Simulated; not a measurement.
**Magnetic state of CrCuO2 from several starts**

A self-consistent run ends on one state, which hangs on the start. Several orders of CrCuO2 are therefore started and their energies compared.

Calculated with an electronic-structure code; PBEsol with U = 3.5 eV on Cr d and U = 6 eV on Cu d; plane-wave spin-polarised DFT, collinear, default PAW files, self-consistent single point.

**1. Set-up**

It takes space group R-3m (No. 166, trigonal). Conventional cell: a = 2.973 Å, b = 2.973 Å, c = 17.100 Å, α = 90.00°, β = 90.00°, γ = 120.00°. Nearest to Cr lie 6 O at 1.99 Å. Nearest to Cu lie 2 O at 1.85 Å. Nearest to O lie 1 Cu at 1.85 Å and 3 Cr at 1.99 Å. Farther neighbours and most contacts between anions are not listed.

**2. Order 1, typed as ferro ++**

A self-consistent run from these starting moments shows which magnetic state they lead to.

All moments start parallel, the simplest order.

input.yaml

```yaml
crystal:
  lattice:
    - [1.4867, 0.8583466452, 5.7]
    - [-1.4867, 0.8583466452, 5.7]
    - [0.0, -1.7166932904, 5.7]
  atoms:
    - { symbol: Cr, position: [0.5, 0.5, 0.5], spin: 3.0 }
    - { symbol: Cu, position: [0.0, 0.0, 0.0], spin: 1.0 }
    - { symbol: O, position: [0.10792, 0.10792, 0.10792] }
    - { symbol: O, position: [0.89208, 0.89208, 0.89208] }
magnetization:
  spin_polarized: true
kpoints:
  mp_grid: { grid: [10, 10, 10] }
hamiltonian:
  xc: pbesol
  hubbard:
    sites:
      - { species: Cr, l: d, u_eff: 3.5 }
      - { species: Cu, l: d, u_eff: 6.0 }
scf:
  occupations: { method: fermi_dirac, width: 0.1 }
checkpoint:
  write: ground.run
  compress: false
  write_wavefunctions: false
  write_every: 100000
output:
  write_density: true
  write_potential: true
  elf: true
  volumetric_format: npy
```

Run with:

```bash
$ dft run input.yaml --threads 4 --pin off --max-ram 8192MiB --backend cpu --events-out ev --progress --plain --runs-dir out
```

Numbers of over 12 decimals in the logs are rounded to 6 here.

The program printed:

```text
basis.fft_grid_basis auto: the FFT boxes are laid along the combinations [[1, -1, 0], [0, 1, 0], [0, -1, 1]] of the cell's own vectors, 2.973, 5.953 and 2.973 Å long. The dense box has 20×40×20 points. Along the cell's own vectors, as sized, it would have 40×40×40, 4.00 times as many. Of the 12 symmetry operations that the crystal satisfies within crystal.symmetry.tolerance (time reversal apart; of a slab, those that [...]
Cr: projections on atomic orbitals take those of the free atom [Ne] 3s2 3p6 3d5 4s1, of charge +0.00 (hamiltonian.pseudopotentials.projection_atoms); the dataset's partial waves leave at most 7.0e-7 of an orbital's norm unspanned inside its sphere
Cu: projections on atomic orbitals take those of the free atom [Ne] 3s2 3p6 3d10 4s1, of charge +0.00 (hamiltonian.pseudopotentials.projection_atoms); the dataset's partial waves leave at most 2.0e-6 of an orbital's norm unspanned inside its sphere
O: projections on atomic orbitals take those of the free atom [He] 2s2 2p4, of charge +0.00 (hamiltonian.pseudopotentials.projection_atoms); the dataset's partial waves leave at most 1.9e-8 of an orbital's norm unspanned inside its sphere
Engine: dft, x86_64-unknown-linux-gnu
Pseudopotentials: kind: paw
Pseudopotential: Cr, paw, valence charge 14, recommended cutoff 420 eV (normal), Cr.paw
Pseudopotential: Cu, paw, valence charge 19, recommended cutoff 420 eV (normal), Cu.paw
Pseudopotential: O, paw, valence charge 6, recommended cutoff 420 eV (normal), O.paw
Functional definition: PBEsol
  exchange = pbesol_x
  correlation = pbesol_c
Crystal: 4 atoms, lattice volume = 43.643 Å³
Basis set: ecut = 420 eV, 817 PW (Γ), FFT grids on a1−a2, a2, −a2+a3
Bands: 30, of which v1, the nominal top of the filled ones, is band 23 counted from 1 (22 counted from 0)
Symmetry: 12 space group operations
Space group: R-3m (ITA 166), of the structure as read, at distance tolerance 3.5e-5 Å
Magnetic group: BNS 166.97 (UNI 1327), of the structure as read, at distance tolerance 3.5e-5 Å
k-points: 116 of 1000
Non-local potential: Cr, projectors of the file, l = 0: 3, l = 1: 2, l = 2: 3, l = 3: 1
Non-local potential: Cu, projectors of the file, l = 0: 3, l = 1: 2, l = 2: 3, l = 3: 1
Non-local potential: O, projectors of the file, l = 0: 2, l = 1: 2, l = 2: 1
PAW form: soft (Blöchl's): semilocal exchange-correlation on the pseudo side does not see the compensation charge
PAW frozen core: Cr, regenerated for the run's functional, and the local potential with it (the file was generated under x = pbe(κ = 0.804, μ = 0.219515), c = pbe(β = 0.066725))
PAW frozen core: Cu, regenerated for the run's functional, and the local potential with it (the file was generated under x = pbe(κ = 0.804, μ = 0.219515), c = pbe(β = 0.066725))
PAW frozen core: O, regenerated for the run's functional, and the local potential with it (the file was generated under x = pbe(κ = 0.804, μ = 0.219515), c = pbe(β = 0.066725))
PAW one-centre angular grid: Cr, 590 points (default); XC on 64 Gauss nodes
PAW one-centre angular grid: Cu, 590 points (default); XC on 64 Gauss nodes
PAW one-centre angular grid: O, 110 points (default); XC on 64 Gauss nodes
Initial density: superposition of atomic densities (chi_scale 0.1, normalization cell, long waves kept (reshape's long-wave potential 0.32 eV rms))
Starting moments: Σ|m| = 4 μB on 2 of 4 sites
Initial wavefunctions: pseudopotential atomic-orbital guess
Functional: x = pbesol(κ = 0.804, μ = 0.123457), c = pbesol(β = 0.046)
SCF iter   1: F=—  HF=-11055.918774 eV  |F-HF|=—  |Δ(HF+E_count)|=         —  Δρ=9.25e-2 (↑6.83e-2 ↓9.25e-2)  dr2=1.92e0  dr2_m=2.18e0  M=3.000 μB ∫|m|=3.395 μB  β_m=0.30  ethr=3.10e-3  ⟨swp⟩=4.5  Hψ=23134  notcnv=0
preconditioner: auto → Kerker (q_TF=auto, 2.742 Å⁻¹)  [metal: Δε(μ)=0.112 eV  Ē_g=12.508 eV  σ=0.100 eV  W_gap=0.27  n_scr=16 (ndim 8)  ℏωp=30.3 eV  f_vac=0.000  D(μ)=0.22/eV (n_scr^D=0)]
spin=Collinear: Kerker preconditioning applied to the charge; magnetization (m = ρ↑ − ρ↓) channel mixes plain (no charge-response kernel on spin).
SCF iter   2: F=—  HF=-11056.585663 eV  |F-HF|=—  |Δ(HF+E_count)|=   6.67e-1  Δρ=5.84e-2 (↑5.84e-2 ↓5.64e-2)  dr2=7.62e-1  dr2_m=1.13e0  M=3.000 μB ∫|m|=3.370 μB  β_m=0.30  ethr=3.10e-3  ⟨swp⟩=2.1  Hψ=11074  notcnv=0  defer=225
preconditioner: auto → none  [insulator: Δε(μ)=0.826 eV  Ē_g=12.336 eV  σ=0.100 eV  W_gap=0.94  n_scr=16 (ndim 8)  ℏωp=30.3 eV  f_vac=0.000  D(μ)=0.02/eV (n_scr^D=0)  ε∞_Penn≈7.0]
SCF iter   3: F=—  HF=-11056.956017 eV  |F-HF|=—  |Δ(HF+E_count)|=   3.70e-1  Δρ=4.15e-2 (↑4.15e-2 ↓3.88e-2)  dr2=8.52e-2  dr2_m=6.01e-1  M=3.000 μB ∫|m|=3.386 μB  β_m=0.30  ethr=1.69e-3  ⟨swp⟩=2.4  Hψ=10679  notcnv=0  defer=226
SCF iter   4: F=—  HF=-11057.181958 eV  |F-HF|=—  |Δ(HF+E_count)|=   2.26e-1  Δρ=3.09e-2 (↑3.09e-2 ↓2.67e-2)  dr2=4.76e-2  dr2_m=3.17e-1  M=3.000 μB ∫|m|=3.332 μB  β_m=0.30  ethr=1.89e-4  ⟨swp⟩=3.0  Hψ=15179  notcnv=0  defer=246
SCF iter   5: F=—  HF=-11057.312522 eV  |F-HF|=—  |Δ(HF+E_count)|=   1.31e-1  Δρ=2.25e-2 (↑2.25e-2 ↓1.88e-2)  dr2=5.37e-3  dr2_m=1.69e-1  M=3.000 μB ∫|m|=3.311 μB  β_m=0.30  ethr=1.06e-4  ⟨swp⟩=2.1  Hψ=10588  notcnv=0  defer=246
SCF iter   6: F=—  HF=-11057.383434 eV  |F-HF|=—  |Δ(HF+E_count)|=   7.09e-2  Δρ=1.65e-2 (↑1.65e-2 ↓1.37e-2)  dr2=2.75e-3  dr2_m=9.11e-2  M=3.000 μB ∫|m|=3.290 μB  β_m=0.30  ethr=1.19e-5  ⟨swp⟩=2.0  Hψ=11844  notcnv=0  defer=246
SCF iter   7: F=—  HF=-11057.420007 eV  |F-HF|=—  |Δ(HF+E_count)|=   3.66e-2  Δρ=1.13e-2 (↑1.13e-2 ↓1.10e-2)  dr2=1.10e-4  dr2_m=4.95e-2  M=3.000 μB ∫|m|=3.276 μB  β_m=0.30  ethr=6.12e-6  ⟨swp⟩=2.0  Hψ=11698  notcnv=0  defer=246
Mixer restart at iter 7: flushing history
spin-set hold released at iteration 7 (site moments contracting): the magnetisation degrees of freedom join the quasi-Newton model from the next iteration; the mixer history was flushed
SCF iter   8: F=—  HF=-11057.439483 eV  |F-HF|=—  |Δ(HF+E_count)|=   1.95e-2  Δρ=8.52e-3 (↑8.52e-3 ↓8.09e-3)  dr2=6.88e-4  dr2_m=2.75e-2  M=3.000 μB ∫|m|=3.261 μB  β_m=0.65  ethr=2.44e-7  ⟨swp⟩=2.0  Hψ=11702  notcnv=0  defer=246
SCF iter   9: F=—  HF=-11057.473100 eV  |F-HF|=—  |Δ(HF+E_count)|=   3.36e-2  Δρ=5.23e-3 (↑5.23e-3 ↓5.00e-3)  dr2=4.62e-2  dr2_m=3.38e-4  M=3.000 μB ∫|m|=3.232 μB  β_m=0.45  ethr=2.44e-7  ⟨swp⟩=3.3  Hψ=17837  notcnv=0  defer=246
SCF iter  10: F=—  HF=-11057.464105 eV  |F-HF|=—  |Δ(HF+E_count)|=   9.00e-3  Δρ=1.46e-3 (↑1.46e-3 ↓9.17e-4)  dr2=3.07e-4  dr2_m=5.24e-4  M=3.000 μB ∫|m|=3.221 μB  β_m=0.72  ethr=2.44e-7  ⟨swp⟩=3.1  Hψ=17666  notcnv=0  defer=245
SCF iter  11: F=—  HF=-11057.464718 eV  |F-HF|=—  |Δ(HF+E_count)|=   6.14e-4  Δρ=1.29e-3 (↑1.29e-3 ↓9.30e-4)  dr2=1.16e-3  dr2_m=8.50e-5  M=3.000 μB ∫|m|=3.213 μB  β_m=0.57  ethr=2.44e-7  ⟨swp⟩=2.3  Hψ=12092  notcnv=0  defer=245
SCF iter  12: F=—  HF=-11057.464491 eV  |F-HF|=—  |Δ(HF+E_count)|=   2.28e-4  Δρ=4.65e-4 (↑4.14e-4 ↓4.65e-4)  dr2=1.35e-4  dr2_m=3.15e-5  M=3.000 μB ∫|m|=3.211 μB  β_m=0.52  ethr=2.44e-7  ⟨swp⟩=2.5  Hψ=12179  notcnv=0  defer=245
SCF iter  13: F=—  HF=-11057.464481 eV  |F-HF|=—  |Δ(HF+E_count)|=   9.25e-6  Δρ=1.13e-4 (↑1.02e-4 ↓1.13e-4)  dr2=5.41e-6  dr2_m=2.57e-6  M=3.000 μB ∫|m|=3.209 μB  β_m=0.67  ethr=2.44e-7  ⟨swp⟩=2.0  Hψ=8877  notcnv=0  defer=245
SCF iter  14: F=—  HF=-11057.464482 eV  |F-HF|=—  |Δ(HF+E_count)|=   8.79e-7  Δρ=4.47e-5 (↑1.41e-5 ↓4.47e-5)  dr2=1.30e-6  dr2_m=2.04e-7  M=3.000 μB ∫|m|=3.208 μB  β_m=0.56  ethr=1.20e-8  ⟨swp⟩=2.0  Hψ=11374  notcnv=0  defer=245
SCF iter  15: F=-11057.464482 eV  HF=-11057.464482 eV  |F-HF|=1.07e-8  |Δ(HF+E_count)|=   2.44e-7  Δρ=8.49e-6 (↑8.49e-6 ↓7.08e-6)  dr2=8.91e-9  dr2_m=2.23e-8  M=3.000 μB ∫|m|=3.208 μB  ethr=2.22e-10  ⟨swp⟩=3.8  Hψ=20440  notcnv=0
SCF 1 converged in 15 iterations: F = -11057.464482 eV  dr2 = 8.91e-9
  greatest PAW one-centre occupation: 1.000 electrons in one spin orbital (limit 2), on the Cr atom at site 0 (counted from 0), in its partial waves of l = 0
SCF converged after 15 iterations
Magnetization: 3.0000 μB (24.0000 up, 21.0000 down)
Absolute magnetization: 3.2082 μB (∫|ρ↑−ρ↓|, with the PAW one-centre terms)
Spin contamination: 0.0340 ħ² per cell (⟨S²⟩ above its minimum at these occupations)
Per-site moments (μB) at R_I (Å): [(2.480616, 0.820470), (-0.00216614, 0.761241), (-0.039181, 0.761241), (-0.039181, 0.761241)]
Free energy (F): -11057.464482 eV
Harris-Foulkes:  -11057.464482 eV  (|F-HF|=1.07e-8)
Internal energy: -11057.464478 eV  (E = F + TS)
E sigma→0 (E₀):  -11057.464480 eV
Entropy (-TS):   -0.000004 eV (-0.001 meV/atom)
Fermi energy:    11.737098 eV
--- Per-component energies (eV) ---
  E_band       = -694.832506
  E_kinetic    = 990.174190
  E_local      = -6914.601092  (includes V_loc(G=0)·N_el)
  E_nonlocal   = 582.138577
  E_hartree    = 2965.165007
  E_xc         = -369.828963
  E_vxc        = -475.329440  (∫ρ·V_xc dr)
  E_hubbard    = 2.508361  (on-site DFT+U / exact-exchange correction)
  E_vhub       = -31.881882  (the Hubbard potential's part of the band-sum identity)
  E_paw        = -3108.052359  (= ΣΔE_a)
  E_vpaw       = -775.667674  (= ΣTr[D̂ρ^β])
  E_aug_tail   = 0.005503  (compensation charges beyond the density's cutoff)
  E_ewald      = -5205.410481
  E_core_change = 0.436778  (= ΣΔE_core)
  E_smearing   = -0.000004  (= −TS)
  E_closure    = -0.000000  (closes the sum)
  Σ components = -11057.464482   (vs F -11057.464482, Δ=0.00e0)
--- Band table (eV; the first three rows and the last of 232) ---
  k-point 0 ↑: bands = [... 19 lower, 8.8646, 8.8646, 8.9574, 8.9574, 9.4958, 13.5305, 14.5571, 14.5571, ... 3 higher]
  k-point 1 ↑: bands = [... 19 lower, 8.2535, 8.3287, 9.2915, 9.4962, 9.5515, 13.7034, 14.3007, 14.5039, ... 3 higher]
  k-point 2 ↑: bands = [... 19 lower, 7.9987, 8.5426, 9.4393, 9.7152, 9.8608, 13.7118, 14.2104, 14.3961, ... 3 higher]
  k-point 115 ↓: bands = [... 19 lower, 9.6918, 9.6918, 14.5635, 14.5635, 14.8332, 15.2208, 16.1728, 16.1728, ... 3 higher]
Occupation matrices written to <dir>
```

Elapsed: 5.5 s, on 4 threads of Intel Xeon 6975P-C (Granite Rapids), shared host; peak memory 0.64 GiB.

Site moment by atom:

```tsv
atom	site moment (μB)
Cr1	2.48
Cu2	0.00
O3	-0.04
O4	-0.04
```

The run ends ferromagnetic, with moments up to 2.48 μB; some typed moments fell under 0.15 μB.

Spin density in the ac plane of the conventional cell at fractional y = 0.000, with atoms of Cr and Cu and O within 0.2 Å of it.

Ten even steps from '0' (-0.1 e/Å³) to '9' (3.1 e/Å³), each cell a mean:
```
00000000000000
00000000000000
00000000000000
00000000000000
00000000000000
00000000000000
00000000000000
00000000000000
00000000000000
00000000000000
10000000000001
97310000000248
75210000000135
00000000000000
00000000000000
00000000000000
00000000000000
00000000000000
00000000000000
00000000000000
00000000000000
00000000000000
00000000000000
00000000000000
```
Columns run along a (3.0 Å), rows up along c (17.1 Å), edges of the conventional cell, whose origin can differ from the input's. Atoms in or near the plane, at fractional coordinates: Cr at (0.00, 0.50), Cu at (0.00, 0.00), O at (0.00, 0.11), O at (0.00, 0.89).

Valence density in the ac plane of the conventional cell at fractional y = 0.000, with atoms of Cr and Cu and O within 0.2 Å of it. It is the smooth field of the valence electrons, not physical close to the nuclei.

Values in e/Å³, 24 rows by 14 columns, each cell a mean:
```
20 13  5  1  0  0  0  0  0  0  1  2  6 15
 2  2  1  1  0  0  0  0  0  0  0  1  1  2
 7  5  3  1  1  0  0  0  0  0  1  2  4  6
 2  1  1  1  0  0  0  1  0  0  0  1  1  1
 0  0  0  0  0  0  1  1  1  0  0  0  0  0
 0  0  0  0  0  0  1  1  0  0  0  0  0  0
 0  0  0  0  0  0  0  0  0  0  0  0  0  0
 0  0  0  0  0  0  0  1  0  0  0  0  0  0
 0  0  0  0  0  0  0  0  0  0  0  0  0  0
 0  0  0  0  0  0  0  0  0  0  0  0  0  0
 1  1  0  0  0  0  0  1  0  0  0  0  0  1
14 11  6  2  1  0  0  0  0  0  1  3  7 12
10  7  4  1  0  0  0  0  0  0  1  2  4  8
 0  0  0  0  0  0  0  0  0  0  0  0  0  0
 0  0  0  0  0  0  0  0  0  0  0  0  0  0
 0  0  0  0  0  0  0  1  0  0  0  0  0  0
 0  0  0  0  0  0  0  0  0  0  0  0  0  0
 0  0  0  0  0  0  0  0  0  0  0  0  0  0
 0  0  0  0  0  0  1  1  1  0  0  0  0  0
 0  0  0  0  0  0  1  1  1  0  0  0  0  0
 3  2  1  1  0  0  0  0  0  0  0  1  2  2
 6  5  3  1  0  0  0  0  0  0  1  2  3  5
 2  1  1  0  0  0  0  0  0  0  0  0  1  1
35 22  8  2  1  0  0  0  0  0  1  3 10 25
```
Columns run along a (3.0 Å), rows up along c (17.1 Å), edges of the conventional cell, whose origin can differ from the input's. Atoms in or near the plane, at fractional coordinates: Cr at (0.00, 0.50), Cu at (0.00, 0.00), O at (0.00, 0.11), O at (0.00, 0.89).

ELF in the ac plane of the conventional cell at fractional y = 0.000, with atoms of Cr and Cu and O within 0.2 Å of it. It is the smooth field of the valence electrons, not physical close to the nuclei.

Ten even steps from '_' (0.03) to '@' (0.85), each cell a mean:
```
++==--::......__......::--==
****++==--..______::--++++**
++##%%%%**--..__..--##@@%%**
****++==::....::....::==****
______....::::::::::....____
______..--++******++--..____
________....::::::....______
____......................__
____....................____
______..::::------::..______
--::....--++**##**++::....::
@@@@##==::..::::::..::++##@@
%%##++--::::--==--::::--**%%
........--++******++--......
________....::::::....______
____......................__
______..................____
________..::------::..______
______..--++******++--..____
............::::::..........
######**--..........==**####
**##%%%%**--..__..--##%%%%##
======--::..______..::--====
##++--::..............::==**
```
Columns run along a (3.0 Å), rows up along c (17.1 Å), edges of the conventional cell, whose origin can differ from the input's. Atoms in or near the plane, at fractional coordinates: Cr at (0.00, 0.50), Cu at (0.00, 0.00), O at (0.00, 0.11), O at (0.00, 0.89).

**3. Run 2 (antiferro q=(0,0,1/2) +−+−)**

Wavevectors q are in fractions of the reciprocal vectors of the first cell as typed.

Opposed moments come next; the k mesh has the same density, so that energies compare.

To compare like with like, the orbital state of the lowest run so far is carried over.

This order needs a doubled cell of 8 atoms.

input.yaml

```yaml
crystal:
  lattice:
    - [1.4867, 0.8583466452, 5.7]
    - [-1.4867, 0.8583466452, 5.7]
    - [0.0, -3.4333865808, 11.4]
  atoms:
    - { symbol: Cr, position: [0.5, 0.5, 0.25], spin: 3.0 }
    - { symbol: Cr, position: [0.5, 0.5, 0.75], spin: -3.0 }
    - { symbol: Cu, position: [0.0, 0.0, 0.0], spin: 1.0 }
    - { symbol: Cu, position: [0.0, 0.0, 0.5], spin: -1.0 }
    - { symbol: O, position: [0.10792, 0.10792, 0.05396] }
    - { symbol: O, position: [0.10792, 0.10792, 0.55396] }
    - { symbol: O, position: [0.89208, 0.89208, 0.44604] }
    - { symbol: O, position: [0.89208, 0.89208, 0.94604] }
magnetization:
  spin_polarized: true
kpoints:
  mp_grid: { grid: [10, 10, 5] }
hamiltonian:
  xc: pbesol
  hubbard:
    occupation_matrices:
      a0_more:
        matrix:
          - [0.9883, 0.0, 0.0, 0.0, 0.0]
          - [0.0, 0.5821, 0.0, 0.0, -0.3105]
          - [0.0, 0.0, 0.5821, -0.3105, 0.0]
          - [0.0, 0.0, -0.3105, 0.7482, 0.0]
          - [0.0, -0.3105, 0.0, 0.0, 0.7482]
      a0_less:
        matrix:
          - [0.0691, 0.0, 0.0, 0.0, 0.0]
          - [0.0, 0.1712, 0.0, 0.0, 0.0726]
          - [0.0, 0.0, 0.1712, 0.0726, 0.0]
          - [0.0, 0.0, 0.0726, 0.1438, 0.0]
          - [0.0, 0.0726, 0.0, 0.0, 0.1438]
      a1_more:
        matrix:
          - [0.8998, 0.0, 0.0, 0.0, 0.0]
          - [0.0, 0.996, 0.0, 0.0, 0.0]
          - [0.0, 0.0, 0.996, 0.0, 0.0]
          - [0.0, 0.0, 0.0, 0.9962, 0.0]
          - [0.0, 0.0, 0.0, 0.0, 0.9962]
      a1_less:
        matrix:
          - [0.8993, 0.0, 0.0, 0.0, 0.0]
          - [0.0, 0.9938, 0.0, 0.0, 0.0004]
          - [0.0, 0.0, 0.9938, 0.0004, 0.0]
          - [0.0, 0.0, 0.0004, 0.9961, 0.0]
          - [0.0, 0.0004, 0.0, 0.0, 0.9961]
    sites:
      - { site: 0, l: d, u_eff: 3.5, starting_ns: [{ spin: up, occupation_matrix: a0_more }, { spin: down, occupation_matrix: a0_less }] }
      - { site: 1, l: d, u_eff: 3.5, starting_ns: [{ spin: up, occupation_matrix: a0_less }, { spin: down, occupation_matrix: a0_more }] }
      - { site: 2, l: d, u_eff: 6.0, starting_ns: [{ spin: up, occupation_matrix: a1_more }, { spin: down, occupation_matrix: a1_less }] }
      - { site: 3, l: d, u_eff: 6.0, starting_ns: [{ spin: up, occupation_matrix: a1_less }, { spin: down, occupation_matrix: a1_more }] }
scf:
  occupations: { method: fermi_dirac, width: 0.1 }
  lower_state_search: "off"
checkpoint:
  write: ground.run
  compress: false
  write_wavefunctions: false
  write_every: 100000
```

The program printed:

```text
[...]
Crystal: 8 atoms, lattice volume = 87.286 Å³
Basis set: ecut = 420 eV, 1683 PW (Γ), FFT grids on a1−a2, a2, −a1−a2+a3
Bands: 59, of which v1, the nominal top of the filled ones, is band 45 counted from 1 (44 counted from 0)
Symmetry: 2 space group operations
[...]
k-points: 141 of 500 (time reversal used)
[...]
Starting moments: Σ|m| = 8 μB on 4 of 8 sites
Starting magnetic order: antiferromagnet; a translation exchanges its spin sublattices: spin-degenerate at every k-point
[...]
SCF iter   1: F=—  HF=-22114.043334 eV  |F-HF|=—  |Δ(HF+E_count)|=         —  Δρ=8.45e-2 (↑8.45e-2 ↓8.45e-2)  dr2=5.28e0  dr2_m=4.55e0  M=0.000 μB ∫|m|=6.257 μB  β_m=0.30  ethr=3.10e-3  ⟨swp⟩=5.3  Hψ=25802  notcnv=0  defer=146
[...]
spin=Collinear: Resta preconditioning applied to the charge; magnetization (m = ρ↑ − ρ↓) channel mixes plain (no charge-response kernel on spin).
SCF iter   2: F=—  HF=-22114.185887 eV  |F-HF|=—  |Δ(HF+E_count)|=   1.43e-1  Δρ=5.73e-2 (↑5.73e-2 ↓5.73e-2)  dr2=1.29e0  dr2_m=2.25e0  M=0.000 μB ∫|m|=6.362 μB  β_m=0.30  ethr=3.10e-3  ⟨swp⟩=2.5  Hψ=14572  notcnv=0  defer=540
[...]
SCF iter  15: F=-22114.920643 eV  HF=-22114.920643 eV  |F-HF|=4.60e-9  |Δ(HF+E_count)|=   2.81e-8  Δρ=4.10e-6 (↑4.10e-6 ↓4.10e-6)  dr2=4.54e-8  dr2_m=1.90e-9  M=0.000 μB ∫|m|=6.280 μB  ethr=1.11e-10  ⟨swp⟩=2.0  Hψ=15228  notcnv=0
SCF 1 converged in 15 iterations: F = -22114.920643 eV  dr2 = 4.54e-8
[...]
SCF converged after 15 iterations
Magnetization: 0.0000 μB (45.0000 up, 45.0000 down)
Absolute magnetization: 6.2973 μB (∫|ρ↑−ρ↓|, with the PAW one-centre terms)
[...]
Per-site moments (μB) at R_I (Å): [(2.448557, 0.820470), (-2.448557, 0.820470), (6.712122806022754e-6, 0.761241), (-6.712122806021792e-6, 0.761241), (-0.013014, 0.761241), (0.013014, 0.761241), (-0.013021, 0.761241), (0.013021, 0.761241)]
Free energy (F): -22114.920643 eV
[...]
Internal energy: -22114.920640 eV  (E = F + TS)
E sigma→0 (E₀):  -22114.920642 eV
Entropy (-TS):   -0.000003 eV (-0.000 meV/atom)
Fermi energy:    11.762192 eV
[...]
--- Specified on-site occupations, and those of the state reported ---
  electrons in the specified blocks: 28.2226 specified, 28.2210 found
  site 1 (l=d) ↓: largest change of an orbital's occupation 0.0194; electrons 3.6489 specified, 3.6305 found; spectral distance 0.0138
  site 0 (l=d) ↑: largest change of an orbital's occupation 0.0194; electrons 3.6489 specified, 3.6305 found; spectral distance 0.0138
[...]
Occupation matrices written to <dir>
```

Wall time 13 s (4 threads); peak memory 1.3 GiB; 52 s of CPU time.

Site moment by atom:

```tsv
atom	site moment (μB)
Cr1	2.45
Cr2	-2.45
Cu3	0.00
Cu4	0.00
O5	-0.01
O6	0.01
O7	-0.01
O8	0.01
```

The run ends antiferromagnetic, with moments up to 2.45 μB; some typed moments fell under 0.15 μB, 1.04 meV an atom above the first run in free energy.

[end of part 1 of 3]

[Logs and program files are shortened in this print: banners, set-up blocks, solver, clock and traceback lines can be left out without a mark of their own.]

[Logs are printed without paths, hosts, clocks, repeated set-up lines and the standing remarks that a program may print on its own settings, such as how far it seeks lower states.]

[Hosts, paths, dates, database ids (printed as entryN), source tags and the programs' standing remarks are cut or masked in the printed files.]

[Where a cell is said to come from a database of computed structures, the database is the Materials Project.]
